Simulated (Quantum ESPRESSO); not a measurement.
# Mn2N: parallel and opposed starts, part 2 of 2

Aim: find out which collinear order of Mn2N costs least.

Quantum ESPRESSO 7.5; LDA with U = 4 eV on Mn d (ortho-atomic projectors); plane waves with GBRV 1.5 LDA potentials, no spin-orbit coupling.

So far, largest spin moment in the atom's sphere (μB): step 2 (start 1: ferro ++++++++) 3.02.

### 3. Start 2: antiferro +−+++−−−

Contents of pw.in:

```
&CONTROL
  calculation = 'scf'
  prefix = 'pwscf'
  outdir = './tmp'
  pseudo_dir = './pseudo'
  disk_io = 'nowf'
/
&SYSTEM
  ibrav = 0
  celldm(1) = 8
  nat = 12
  ntyp = 3
  ecutwfc = 40
  ecutrho = 280
  nbnd = 87
  occupations = 'smearing'
  smearing = 'fd'
  degauss = 0.00367493
  nspin = 2
  starting_magnetization(1) = 0.3
  starting_magnetization(2) = -0.3
  starting_magnetization(3) = 0
/
&ELECTRONS
  conv_thr = 2.4d-08
  electron_maxstep = 150
  mixing_beta = 0.3
/
ATOMIC_SPECIES
Mn1    54.9380 mn_lda_v1.5.uspp.F.UPF
Mn2    54.9380 mn_lda_v1.5.uspp.F.UPF
N      14.0070 n_lda_v1.2.uspp.F.UPF
CELL_PARAMETERS alat
   1.0371544611463    0.0000000000000    0.0000000000000
   0.0000000000000    1.3282226101311    0.0000000000000
   0.0000000000000    0.0000000000000    1.1509540518066
ATOMIC_POSITIONS crystal
Mn1     0.7454643500    0.3765306000    0.0823664100
Mn2     0.2454643500    0.1234694000    0.9176335900
Mn1     0.7545356500    0.1234694000    0.5823664100
Mn1     0.2545356500    0.3765306000    0.4176335900
Mn1     0.7454643500    0.6234694000    0.5823664100
Mn2     0.2454643500    0.8765306000    0.4176335900
Mn2     0.7545356500    0.8765306000    0.0823664100
Mn2     0.2545356500    0.6234694000    0.9176335900
N       0.0000000000    0.3721698000    0.7500000000
N       0.5000000000    0.1278302000    0.2500000000
N       0.0000000000    0.6278302000    0.2500000000
N       0.5000000000    0.8721698000    0.7500000000
K_POINTS automatic
4 4 4 0 0 0
HUBBARD {ortho-atomic}
U Mn1-3d 4.0000
U Mn2-3d 4.0000
```

Launch:

```
$ OMP_NUM_THREADS=1 mpirun -n 4 pw.x -nk 4 -in pw.in > pw.out
```

What it wrote:

```text
[banner, memory and clock lines left out]
Program PWSCF v.7.5 starts

     bravais-lattice index     =            0
     lattice parameter (alat)  =       8.0000  a.u.
     unit-cell volume          =     811.7873 (a.u.)^3
     number of atoms/cell      =           12
     number of atomic types    =            3
     number of electrons       =       140.00
     number of Kohn-Sham states=           87
     kinetic-energy cutoff     =      40.0000  Ry
     charge density cutoff     =     280.0000  Ry
     scf convergence threshold =      2.4E-08
     mixing beta               =       0.3000
     number of iterations used =            8  plain     mixing
     Exchange-correlation= SLA  PZ   NOGX NOGC
                           (   1   1   0   0   0   0   0)
     Hubbard projectors: ortho-atomic
     Hubbard parameters of DFT+U (Dudarev formulation) in eV:
     U(Mn1-3d) =  4.0000
     U(Mn2-3d) =  4.0000

     Internal variables: lda_plus_u =T, lda_plus_u_kind = 0

     Internal variables: orbital_resolved =F, hub_pot_fix =F, apply_U = F

     celldm(1)=   8.000000  celldm(2)=   0.000000  celldm(3)=   0.000000
     celldm(4)=   0.000000  celldm(5)=   0.000000  celldm(6)=   0.000000

     crystal axes: (cart. coord. in units of alat)
               a(1) = (   1.037154   0.000000   0.000000 )
               a(2) = (   0.000000   1.328223   0.000000 )
               a(3) = (   0.000000   0.000000   1.150954 )

     reciprocal axes: (cart. coord. in units 2 pi/alat)
               b(1) = (  0.964177  0.000000  0.000000 )
               b(2) = (  0.000000  0.752886  0.000000 )
               b(3) = (  0.000000  0.000000  0.868844 )

     PseudoPot. # 1 for Mn read from file:
     mn_lda_v1.5.uspp.F.UPF
     Pseudo is Ultrasoft + core correction, Zval = 15.0

     PseudoPot. # 2 for Mn read from file:
     mn_lda_v1.5.uspp.F.UPF
     Pseudo is Ultrasoft + core correction, Zval = 15.0

     PseudoPot. # 3 for N  read from file:
     n_lda_v1.2.uspp.F.UPF
     Pseudo is Ultrasoft + core correction, Zval =  5.0

     atomic species   valence    mass     pseudopotential
     Mn1              15.00    54.93800     Mn( 1.00)
     Mn2              15.00    54.93800     Mn( 1.00)
     N                 5.00    14.00700     N ( 1.00)

     Starting magnetic structure
     atomic species   magnetization
     Mn1             0.300
     Mn2            -0.300
     N               0.000

     No symmetry found

   Cartesian axes

     site n.     atom                  positions (alat units)
         1        Mn1    tau(   1) = (   0.7731617   0.5001165   0.0948000  )
         2        Mn2    tau(   2) = (   0.2545844   0.1639948   1.0561541  )
         3        Mn1    tau(   3) = (   0.7825700   0.1639948   0.6702770  )
         4        Mn1    tau(   4) = (   0.2639928   0.5001165   0.4806771  )
         5        Mn1    tau(   5) = (   0.7731617   0.8281062   0.6702770  )
         6        Mn2    tau(   6) = (   0.2545844   1.1642278   0.4806771  )
         7        Mn2    tau(   7) = (   0.7825700   1.1642278   0.0948000  )
         8        Mn2    tau(   8) = (   0.2639928   0.8281062   1.0561541  )
         9        N      tau(   9) = (   0.0000000   0.4943243   0.8632155  )
        10        N      tau(  10) = (   0.5185772   0.1697870   0.2877385  )
        11        N      tau(  11) = (   0.0000000   0.8338983   0.2877385  )
        12        N      tau(  12) = (   0.5185772   1.1584356   0.8632155  )

     number of k points=    36  Fermi-Dirac smearing, width (Ry)=  0.0037
                       cart. coord. in units 2pi/alat
        k(    1) = (   0.0000000   0.0000000   0.0000000), wk =   0.0156250
        k(    2) = (   0.0000000   0.0000000   0.2172111), wk =   0.0312500
        k(    3) = (   0.0000000   0.0000000  -0.4344222), wk =   0.0156250
        k(    4) = (   0.0000000   0.1882215   0.0000000), wk =   0.0312500
        k(    5) = (   0.0000000   0.1882215   0.2172111), wk =   0.0312500
        [... 31 further k-points ...]

     Dense  grid:    64209 G-vectors     FFT dimensions: (  45,  60,  50)

     Smooth grid:    27743 G-vectors     FFT dimensions: (  36,  45,  40)

     Check: negative core charge=   -0.000067
     Generating pointlists ...
     new r_m :   0.1896 (alat units)  1.5164 (a.u.) for type    1
     new r_m :   0.1896 (alat units)  1.5164 (a.u.) for type    2
     new r_m :   0.1896 (alat units)  1.5164 (a.u.) for type    3

     Initial potential from superposition of free atoms

     starting charge     135.9994, renormalised to     140.0000

     STARTING HUBBARD OCCUPATIONS:

     =================== HUBBARD OCCUPATIONS ===================
     ------------------------ ATOM    1 ------------------------
     Tr[ns(  1)] (up, down, total) =   5.00000  0.00000  5.00000
     Atomic magnetic moment for atom   1 =   5.00000
     [... lines left out ...]
     ------------------------ ATOM    2 ------------------------
     Tr[ns(  2)] (up, down, total) =   0.00000  5.00000  5.00000
     Atomic magnetic moment for atom   2 =  -5.00000
     [... lines left out ...]
     ------------------------ ATOM    3 ------------------------
     Tr[ns(  3)] (up, down, total) =   5.00000  0.00000  5.00000
[...]
=================== HUBBARD OCCUPATIONS ===================
     ------------------------ ATOM    1 ------------------------
     Tr[ns(  1)] (up, down, total) =   4.42915  0.44359  4.87274
     Atomic magnetic moment for atom   1 =   3.98557
     [... lines left out ...]
     ------------------------ ATOM    2 ------------------------
     Tr[ns(  2)] (up, down, total) =   0.46764  4.37902  4.84666
     Atomic magnetic moment for atom   2 =  -3.91138
     [... lines left out ...]
     ------------------------ ATOM    3 ------------------------
     Tr[ns(  3)] (up, down, total) =   4.40404  0.44170  4.84574
     Atomic magnetic moment for atom   3 =   3.96234
     [... lines left out ...]
     ------------------------ ATOM    4 ------------------------
     Tr[ns(  4)] (up, down, total) =   4.38954  0.47533  4.86487
     Atomic magnetic moment for atom   4 =   3.91422
     [... lines left out ...]
     ------------------------ ATOM    5 ------------------------
     Tr[ns(  5)] (up, down, total) =   4.37906  0.46773  4.84679
     Atomic magnetic moment for atom   5 =   3.91133
     [... lines left out ...]
     ------------------------ ATOM    6 ------------------------
     Tr[ns(  6)] (up, down, total) =   0.44364  4.42912  4.87276
     Atomic magnetic moment for atom   6 =  -3.98548
     [... lines left out ...]
     ------------------------ ATOM    7 ------------------------
     Tr[ns(  7)] (up, down, total) =   0.47522  4.38949  4.86471
     Atomic magnetic moment for atom   7 =  -3.91427
     [... lines left out ...]
     ------------------------ ATOM    8 ------------------------
     Tr[ns(  8)] (up, down, total) =   0.44177  4.40396  4.84573
     Atomic magnetic moment for atom   8 =  -3.96219
     [... lines left out ...]
     Number of occupied Hubbard levels =   38.8600

     total energy              =   -1766.98556032 Ry
     estimated scf accuracy    <       8.35518787 Ry

     total magnetization       =     0.00 Bohr mag/cell
     absolute magnetization    =    31.41 Bohr mag/cell

     iteration #  2     ecut=    40.00 Ry     beta= 0.30
     Davidson diagonalization with overlap
     ethr =  5.97E-03,  avg # of iterations =  2.5

     total energy              =   -1768.57617682 Ry
     estimated scf accuracy    <       0.33519981 Ry

     total magnetization       =     0.00 Bohr mag/cell
     absolute magnetization    =    31.82 Bohr mag/cell

     [... further iterations left out ...]

     iteration # 20     ecut=    40.00 Ry     beta= 0.30
     Davidson diagonalization with overlap
     ethr =  2.67E-11,  avg # of iterations =  4.6

     total energy              =   -1768.73452525 Ry
     estimated scf accuracy    <       0.00000003 Ry

     total magnetization       =    -0.00 Bohr mag/cell
     absolute magnetization    =    30.65 Bohr mag/cell

     iteration # 21     ecut=    40.00 Ry     beta= 0.30
     Davidson diagonalization with overlap
     ethr =  2.39E-11,  avg # of iterations =  2.6

     Magnetic moment per site  (integrated on atomic sphere of radius R)
     atom   1 (R=0.190)  charge= 12.0334  magn=  3.2529
     atom   2 (R=0.190)  charge= 12.0380  magn= -3.1756
     atom   3 (R=0.190)  charge= 12.0318  magn=  3.2472
     atom   4 (R=0.190)  charge= 12.0456  magn=  3.1545
     atom   5 (R=0.190)  charge= 12.0364  magn=  3.1750
     atom   6 (R=0.190)  charge= 12.0349  magn= -3.2535
     atom   7 (R=0.190)  charge= 12.0472  magn= -3.1550
     atom   8 (R=0.190)  charge= 12.0303  magn= -3.2466
     atom   9 (R=0.190)  charge=  4.3214  magn= -0.0344
     atom  10 (R=0.190)  charge=  4.3191  magn= -0.0143
     atom  11 (R=0.190)  charge=  4.3208  magn=  0.0143
     atom  12 (R=0.190)  charge=  4.3198  magn=  0.0343

     End of self-consistent calculation

     =================== HUBBARD OCCUPATIONS ===================
     ------------------------ ATOM    1 ------------------------
     Tr[ns(  1)] (up, down, total) =   4.65810  0.81557  5.47368
     Atomic magnetic moment for atom   1 =   3.84253
     [... lines left out ...]
     ------------------------ ATOM    2 ------------------------
     Tr[ns(  2)] (up, down, total) =   0.87626  4.62920  5.50547
     Atomic magnetic moment for atom   2 =  -3.75294
     [... lines left out ...]
     ------------------------ ATOM    3 ------------------------
     Tr[ns(  3)] (up, down, total) =   4.65315  0.81993  5.47308
     Atomic magnetic moment for atom   3 =   3.83322
     [... lines left out ...]
     ------------------------ ATOM    4 ------------------------
     Tr[ns(  4)] (up, down, total) =   4.62800  0.90030  5.52830
     Atomic magnetic moment for atom   4 =   3.72771
     [... lines left out ...]
     ------------------------ ATOM    5 ------------------------
     Tr[ns(  5)] (up, down, total) =   4.62921  0.87629  5.50550
     Atomic magnetic moment for atom   5 =   3.75293
     [... lines left out ...]
     ------------------------ ATOM    6 ------------------------
     Tr[ns(  6)] (up, down, total) =   0.81556  4.65810  5.47366
     Atomic magnetic moment for atom   6 =  -3.84254
     [... lines left out ...]
     ------------------------ ATOM    7 ------------------------
     Tr[ns(  7)] (up, down, total) =   0.90030  4.62801  5.52830
     Atomic magnetic moment for atom   7 =  -3.72771
     [... lines left out ...]
     ------------------------ ATOM    8 ------------------------
     Tr[ns(  8)] (up, down, total) =   0.81994  4.65316  5.47310
     Atomic magnetic moment for atom   8 =  -3.83322
     [... lines left out ...]
     Number of occupied Hubbard levels =   43.9611

     [... lines left out ...]
     the Fermi energy is    17.6247 ev

!    total energy              =   -1768.73452525 Ry
     estimated scf accuracy    <       0.00000002 Ry
     smearing contrib. (-TS)   =      -0.00268892 Ry
     internal energy E=F+TS    =   -1768.73183633 Ry

     The total energy is F=E-TS. E is the sum of the following terms:
     one-electron contribution =    -733.71256534 Ry
     hartree contribution      =     449.66505777 Ry
     xc contribution           =    -233.59018472 Ry
     ewald contribution        =   -1252.26495761 Ry
     Hubbard energy            =       1.17081357 Ry

     total magnetization       =    -0.00 Bohr mag/cell
     absolute magnetization    =    30.65 Bohr mag/cell

     convergence has been achieved in  21 iterations
```

It took 3.2 min on 4 MPI ranks of Intel Xeon Platinum 8488C (Sapphire Rapids), shared host; peak memory 1.1 GiB; 13 min of CPU time.

Spin moment in the atom's sphere by atom:

```tsv
atom	spin moment in the atom's sphere (μB)
Mn1	3.25
Mn2	-3.18
Mn3	3.25
Mn4	3.15
Mn5	3.17
Mn6	-3.25
Mn7	-3.15
Mn8	-3.25
N9	-0.03
N10	-0.01
N11	0.01
N12	0.03
```

Numbers from this step:

```yaml
smearing_term_ts: 0.03658 eV
magnetization: 0 μB
absolute_magnetization: 30.65 μB
final_state: antiferromagnetic
```

### 4. Run 3 (antiferro +−+−+−−+)

Changes to pw.in since step 3:

```diff
@@ -40,3 +40,3 @@
 Mn1     0.7545356500    0.1234694000    0.5823664100
-Mn1     0.2545356500    0.3765306000    0.4176335900
+Mn2     0.2545356500    0.3765306000    0.4176335900
 Mn1     0.7454643500    0.6234694000    0.5823664100
@@ -44,3 +44,3 @@
 Mn2     0.7545356500    0.8765306000    0.0823664100
-Mn2     0.2545356500    0.6234694000    0.9176335900
+Mn1     0.2545356500    0.6234694000    0.9176335900
 N       0.0000000000    0.3721698000    0.7500000000
```

What it wrote:

```text
     [... lines left out ...]
Program PWSCF v.7.5 starts
     [... lines left out ...]
     number of atoms/cell      =           12
     [... lines left out ...]
     number of electrons       =       140.00
     number of Kohn-Sham states=           87
     kinetic-energy cutoff     =      40.0000  Ry
     charge density cutoff     =     280.0000  Ry
     scf convergence threshold =      2.4E-08
     [... lines left out ...]
     No symmetry found
     [... lines left out ...]
     number of k points=    36  Fermi-Dirac smearing, width (Ry)=  0.0037
     [... lines left out ...]
     iteration # 21     ecut=    40.00 Ry     beta= 0.30
     [... lines left out ...]
     Magnetic moment per site  (integrated on atomic sphere of radius R)
     atom   1 (R=0.190)  charge= 12.0459  magn=  3.1828
     atom   2 (R=0.190)  charge= 12.0474  magn= -3.1834
     atom   3 (R=0.190)  charge= 12.0236  magn=  3.2731
     atom   4 (R=0.190)  charge= 12.0221  magn= -3.2725
     atom   5 (R=0.190)  charge= 12.0278  magn=  3.1984
     atom   6 (R=0.190)  charge= 12.0293  magn= -3.1990
     atom   7 (R=0.190)  charge= 12.0372  magn= -3.1977
     atom   8 (R=0.190)  charge= 12.0355  magn=  3.1971
     atom   9 (R=0.190)  charge=  4.3221  magn= -0.0271
     atom  10 (R=0.190)  charge=  4.3204  magn=  0.0271
     atom  11 (R=0.190)  charge=  4.3213  magn=  0.0226
     atom  12 (R=0.190)  charge=  4.3197  magn= -0.0227
     [... lines left out ...]
     Tr[ns(  1)] (up, down, total) =   4.64024  0.87832  5.51856
     [... lines left out ...]
     Tr[ns(  2)] (up, down, total) =   0.87833  4.64025  5.51858
     [... lines left out ...]
     Tr[ns(  3)] (up, down, total) =   4.65695  0.79719  5.45414
     [... lines left out ...]
     Tr[ns(  4)] (up, down, total) =   0.79720  4.65695  5.45415
     [... lines left out ...]
     Tr[ns(  5)] (up, down, total) =   4.62842  0.84893  5.47734
     [... lines left out ...]
     Tr[ns(  6)] (up, down, total) =   0.84892  4.62842  5.47734
     [... lines left out ...]
     Tr[ns(  7)] (up, down, total) =   0.86258  4.63697  5.49955
     [... lines left out ...]
     Tr[ns(  8)] (up, down, total) =   4.63696  0.86256  5.49952
     [... lines left out ...]
     the Fermi energy is    17.6270 ev
!    total energy              =   -1768.75742342 Ry
     estimated scf accuracy    <       0.00000002 Ry
     smearing contrib. (-TS)   =      -0.00273355 Ry
     [... lines left out ...]
     total magnetization       =    -0.00 Bohr mag/cell
     absolute magnetization    =    30.81 Bohr mag/cell
     convergence has been achieved in  21 iterations
```

Run time: 3.2 min. Hardware: 4 MPI ranks; peak memory 1.1 GiB.

Spin moment in the atom's sphere by atom:

```tsv
atom	spin moment in the atom's sphere (μB)
Mn1	3.18
Mn2	-3.18
Mn3	3.27
Mn4	-3.27
Mn5	3.20
Mn6	-3.20
Mn7	-3.20
Mn8	3.20
N9	-0.03
N10	0.03
N11	0.02
N12	-0.02
```

Read from the output:

* smearing term TS: 0.03719 eV
* magnetization: 0 μB
* absolute magnetization: 30.81 μB
* final state: antiferromagnetic

### 5. Ranking

An order is kept where moments of 0.15 μB or more survive with the typed signs; meshes match where a doubled cell samples the same k points as the first cell.

Orders:

```tsv
start	final state	typed order kept	energy over the lowest (meV a seeded atom)	largest site moment (μB)	net moment (μB a cell of the first run)	mesh matched	CPU time (s)
ferro ++++++++	ferromagnetic	yes	334.1	3.022	26.76	yes	484.7
antiferro +-+++---	antiferromagnetic	yes	38.94	3.254	0	yes	777.5
antiferro +-+-+--+	antiferromagnetic	yes	0	3.273	0	yes	765.4
```

### 6. Occupations of the corrected shells in the lowest state

Occupations of the Hubbard shells:

```tsv
block	type	shell	spin	electrons	occupation numbers
1	Mn1	3d	up	4.64	0.864 0.896 0.945 0.963 0.972
1	Mn1	3d	down	0.8783	0.092 0.095 0.154 0.192 0.345
2	Mn2	3d	up	0.8783	0.092 0.095 0.154 0.192 0.345
2	Mn2	3d	down	4.64	0.864 0.896 0.945 0.963 0.972
3	Mn1	3d	up	4.657	0.877 0.901 0.943 0.964 0.972
3	Mn1	3d	down	0.7972	0.092 0.097 0.155 0.206 0.247
4	Mn2	3d	up	0.7972	0.092 0.097 0.155 0.206 0.247
4	Mn2	3d	down	4.657	0.877 0.901 0.943 0.964 0.972
5	Mn1	3d	up	4.628	0.865 0.884 0.940 0.969 0.970
5	Mn1	3d	down	0.8489	0.075 0.098 0.171 0.219 0.286
6	Mn2	3d	up	0.8489	0.075 0.098 0.171 0.219 0.286
6	Mn2	3d	down	4.628	0.865 0.884 0.940 0.969 0.970
7	Mn2	3d	up	0.8626	0.083 0.108 0.132 0.197 0.342
7	Mn2	3d	down	4.637	0.882 0.893 0.933 0.963 0.965
8	Mn1	3d	up	4.637	0.882 0.893 0.933 0.963 0.965
8	Mn1	3d	down	0.8626	0.083 0.108 0.132 0.197 0.342
```

### 7. Results

```
lowest state found      : antiferromagnetic (from antiferro +-+-+--+)
largest site moment     : 3.27 μB
next state with moments : antiferromagnetic, 38.9 meV a seeded atom higher
```

**Reading.** This is the lowest of 3 collinear or spinless starts, no proof of the ground state.

[Logs and program files are shortened in this print: banners, set-up blocks, solver, clock and traceback lines can be left out without a mark of their own.]

[Logs are printed without paths, hosts, clocks, repeated set-up lines and the standing remarks that a program may print on its own settings, such as how far it seeks lower states.]

[Hosts, paths, dates, database ids (printed as entryN), source tags and the programs' standing remarks are cut or masked in the printed files.]

[Where a cell is said to come from a database of computed structures, the database is the Materials Project.]
